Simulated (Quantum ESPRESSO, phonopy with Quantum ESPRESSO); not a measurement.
# Magnesium sulfide: heat capacity, zero-point energy and entropy from moments of the phonon spectrum

## Problem

Magnesium sulfide forms when magnesium is used to take sulfur out of molten iron, and thermochemical estimates for such a compound need its heat capacity and entropy. Often a single Debye temperature stands in for the whole phonon spectrum. For MgS in the rocksalt structure a computed spectrum is available, so the cost of that replacement can be measured.

The data below hold averages over this spectrum. Θ₂ is the Debye temperature whose spectrum has the same mean square frequency as the computed one. Molar quantities refer to a mole of atoms; a mole of MgS has twice as much.

| quantity | symbol | value | unit | origin |
| --- | --- | --- | --- | --- |
| Debye temperature that reproduces the mean square frequency of the computed spectrum | Θ_2 | 446.0 | K | computed [1] |
| geometric mean frequency of the spectrum | ν~_log | 216.5 | cm⁻¹ | computed [1] |
| temperature for the heat capacity | T | 150 | K | chosen condition |
| temperature for the entropy | T' | 500 | K | chosen condition |
| arithmetic mean frequency of the spectrum | ⟨ν~⟩ | 228.9 | cm⁻¹ | computed [1] |
| highest frequency of the spectrum | ν~_max | 401.7 | cm⁻¹ | computed [1] |

[1] Computed: Quantum ESPRESSO runs, post-processed by phonopy 4.10.0, DFT LDA, scalar-relativistic, plane waves, PseudoDojo norm-conserving pseudopotentials.

Constants: R = 8.3145 J/(mol K); k_B = 8.6173×10⁻⁵ eV/K; hc/k_B = 1.4388 K per cm⁻¹.

(a) Find the heat capacity at 150 K from a Debye model and from an Einstein model, both with the computed mean square frequency.

(b) Find the zero-point energy per atom for the Debye shape.

(c) Find the entropy at 500 K from the high-temperature series, and the Debye temperature that this entropy calls for.

(d) Compare the shape of the spectrum with Debye's, and decide how far one parameter suffices.

## Heat capacity: two shapes with one second moment

A harmonic mode of frequency ω, with x = ħω/k_BT, contributes

C = k_B x² eˣ/(eˣ − 1)².

The Debye approximation replaces the spectrum by g ∝ ω² up to a cut-off ω_D. Then ⟨ω²⟩ = (3/5)ω_D², and summing over three modes per atom gives

C_D = 9R I/x_D³, with I = ∫₀^(x_D) t⁴eᵗ/(eᵗ − 1)² dt and x_D = Θ₂/T.

Here

x_D = 446.0 K/150 K = 2.973.

The integrand is tabulated at nine even points.

Integrand t⁴eᵗ/(eᵗ − 1)² at 9 even points from 0 to the upper limit (arithmetic):

| t | integrand | Simpson weight |
| --- | --- | --- |
| 0 | 0 | 1 |
| 0.3716 | 0.1365 | 4 |
| 0.7432 | 0.5277 | 2 |
| 1.115 | 1.122 | 4 |
| 1.486 | 1.844 | 2 |
| 1.858 | 2.610 | 4 |
| 2.230 | 3.338 | 2 |
| 2.601 | 3.963 | 4 |
| 2.973 | 4.438 | 1 |

Simpson's rule takes a third of the step, x_D/24, times the weighted sum:

I = (2.973/24) × [4 × (0.1365 + 1.122 + 2.610 + 3.963) + 2 × (0.5277 + 1.844 + 3.338) + 4.438] = 5.845

C_D = 9 × 8.3145 J/(mol K) × 5.845/2.973³ = 16.64 J/(mol K)

Differentiating C_D gives its sensitivity to the Debye temperature:

d ln C_D/d ln Θ = −3 + x_D f(x_D)/I ≈ −0.7,

where f(x_D) is the last integrand in the table. Raising Θ by 1 % lowers the heat capacity by about 0.7 %.

The Einstein approximation puts all modes at one frequency. To keep the same ⟨ω²⟩, that frequency must be √(3/5) ω_D:

x_E = √0.6 × 2.973 = 2.303

C_E = 3R x_E² exp(x_E)/[exp(x_E) − 1]²

C_E = 3 × 8.3145 J/(mol K) × 2.303² × exp(2.303)/[exp(2.303) − 1]² = 16.32 J/(mol K)

At high temperature the two models must agree, because C = 3R(1 − ⟨x²⟩/12 + …) and they share ⟨x²⟩. At 150 K the higher terms matter, and the shape shows.

## Zero-point energy: the first moment

Each of the three modes per atom holds ħω/2, so the energy is (3/2)ħ⟨ω⟩. The Debye shape has ⟨ω⟩ = (3/4)ω_D, hence

Z = (9/8) k_BΘ₂ = (9/8) × 8.6173×10⁻⁵ eV/K × 446.0 K × 10³ meV/eV = 43.24 meV.

## Entropy: the logarithmic moment

Expanding the entropy of a harmonic mode for small x and averaging over the spectrum gives

S = 3R[1 + ln(k_BT′/ħω_log) + ⟨x²⟩/24 − ⟨x⁴⟩/960 + …].

No shape has been assumed. The series is cut after ⟨x²⟩, which equals 0.6(Θ₂/T′)² by the definition of Θ₂. For a Debye-like spectrum the first omitted term is below 0.01 J/(mol K) at 500 K.

S = 3 × 8.3145 J/(mol K) × [1 + ln(500/(1.4388 × 216.5)) + 0.6 × (446.0/500)²/24] = 37.24 J/(mol K)

This estimate uses two moments. To express the logarithmic one as a Debye temperature, note that the Debye shape has ⟨ln ω⟩ = ln ω_D − 1/3. Therefore

Θ₀ = e^(1/3) ħω_log/k_B = e^(1/3) × 1.4388 K cm × 216.5 cm⁻¹ = 434.7 K.

A Debye model using Θ₂ alone would lower the entropy by 3R ln(Θ₂/Θ₀), about 0.6 J/(mol K) or nearly 2 %.

## Shape of the spectrum

The cut-off belonging to Θ₂ is

ν̃_D = 446.0 K/(1.4388 K cm) = 310.0 cm⁻¹.

The computed spectrum reaches 401.7 cm⁻¹, well beyond it. Its mean frequency is 228.9/310.0 = 0.738 of the cut-off, where the Debye shape requires 0.75. With ⟨ω²⟩ equal, a lower mean implies a larger variance, ⟨ω²⟩ − ⟨ω⟩². The spectrum of MgS is thus somewhat broader than Debye's.

| step | symbol | value | unit |
| --- | --- | --- | --- |
| reduced Debye temperature | x_D | 2.973 | – |
| integral of t⁴eᵗ/(eᵗ − 1)² from 0 to the upper limit | I | 5.845 | – |
| Debye heat capacity, a mole of atoms | C_D | 16.64 | J/(mol K) |
| reduced Einstein temperature with the same second moment | x_E | 2.303 | – |
| Einstein heat capacity | C_E | 16.32 | J/(mol K) |
| zero-point energy an atom, Debye shape | Z | 43.24 | meV |
| entropy by the high-temperature series, a mole of atoms | S | 37.24 | J/(mol K) |
| Debye temperature that would give the same high-temperature entropy | Θ_0 | 434.7 | K |
| Debye cut-off that belongs to Θ₂, to hold against the highest and (times ¾) the mean frequency | ν~_D | 310.0 | cm⁻¹ |

## Comparison with the full harmonic sum

The reference sums the same mode formulas over the full computed spectrum. It is a density-functional calculation in the local density approximation (LDA), not a measurement. Its starting structure came from the Crystallography Open Database.

The runs behind the computed values (settings):

| task | program | k mesh | q mesh or supercell | cutoff | occupations | volume an atom (Å³) |
| --- | --- | --- | --- | --- | --- | --- |
| phonons by finite displacements | phonopy with Quantum ESPRESSO | 3×3×3 | 2×2×2 | 84 Ry | fixed | 16.900 |

| quantity | this estimate | held against | unit | estimate less reference |
| --- | --- | --- | --- | --- |
| Debye heat capacity at 150 K, against the sum over the full harmonic spectrum | 16.64 | 16.86 (a) | J/(mol K) | −0.22 (−1.3 %) |
| Einstein heat capacity at 150 K, against the sum over the full harmonic spectrum | 16.32 | 16.86 (a) | J/(mol K) | −0.54 (−3.2 %) |
| zero-point energy an atom, against the sum over the full harmonic spectrum | 43.24 | 42.58 (a) | meV | +0.66 (+1.6 %) |
| entropy at 500 K, against the sum over the full harmonic spectrum | 37.24 | 37.23 (a) | J/(mol K) | +0.010 (+0.0 %) |

(a) Full calculation, as in [1].

Since the moments come from the reference spectrum itself, the comparison tests the assumed shapes and the cut series, not the functional.

The Einstein value must be low. With u = x/2, the mode heat capacity is k_B(u/sinh u)², and sinh u/u is a product of factors 1 + u²/(n²π²), n = 1, 2, …. The heat capacity is therefore a convex function of ω², and at fixed ⟨ω²⟩ any spread raises its average. The Debye model includes a spread and recovers more than half of the Einstein deficit. Its remaining 1.3 % has the sign expected from the broader computed spectrum; this is an argument rather than a proof, because the heat capacity also depends on higher moments. Lowering Θ by nearly 2 %, roughly 8 K, would remove the miss.

The zero-point energy is too high for a reason already shown: the ratio 0.738 lies 1.6 % below 0.75, which accounts for the whole miss. The entropy agrees within rounding, as a convergent series with the right moments should.

## What this says about MgS

One Debye temperature serves MgS to within about 2 % for all three quantities, though each prefers a slightly different value. Θ₂ is a fair common choice; for the entropy at 500 K, Θ₀ is better.

Magnesium and sulfur have similar masses, so no heavy–light contrast splits the spectrum into widely separated groups. In the full calculation, the modes above the Debye cut-off at the zone-boundary points X and L are longitudinal optical ones. Towards the zone centre, such modes are stiffened by the electric field they create in an ionic crystal.

For a real sample the inputs matter at least as much as the shape. An LDA frequency error of 3 %, a plausible size, would shift the heat capacity by about 2 %, the zero-point energy by 3 % and the entropy by about 0.7 J/(mol K). The small phonon supercell adds some doubt. A measured C_P also contains thermal expansion and anharmonicity, absent from these static-volume values. At a few kelvin Θ₂ is the wrong parameter, because the sound velocities then fix the heat capacity.

Measured cost of this study's runs, whether or not they are used above (Quantum ESPRESSO's pw.x, LDA, MgS), on shared hosts:

| run | atoms | k-mesh | cutoff | supercell | hardware | runs | wall time |
| --- | --- | --- | --- | --- | --- | --- | --- |
| SCF | 2 | 6×6×6 | 84 Ry | – | 2 MPI ranks of Intel Xeon Platinum 8375C at 2.90GHz (Ice Lake) | 2 | 4.2 to 5.5 s each |
| cell relaxation | 2 | 6×6×6 | 101 Ry | – | 2 MPI ranks of Intel Xeon Platinum 8375C at 2.90GHz (Ice Lake) | 1 | 21 s |
| SCF | 16 in the unit cell | 3×3×3 | 84 Ry | 2×2×2 | 1 thread of Intel Xeon Platinum 8375C at 2.90GHz (Ice Lake) | 2 | 4.3 to 4.9 min each |

[This study's Quantum ESPRESSO runs used version 7.5.]
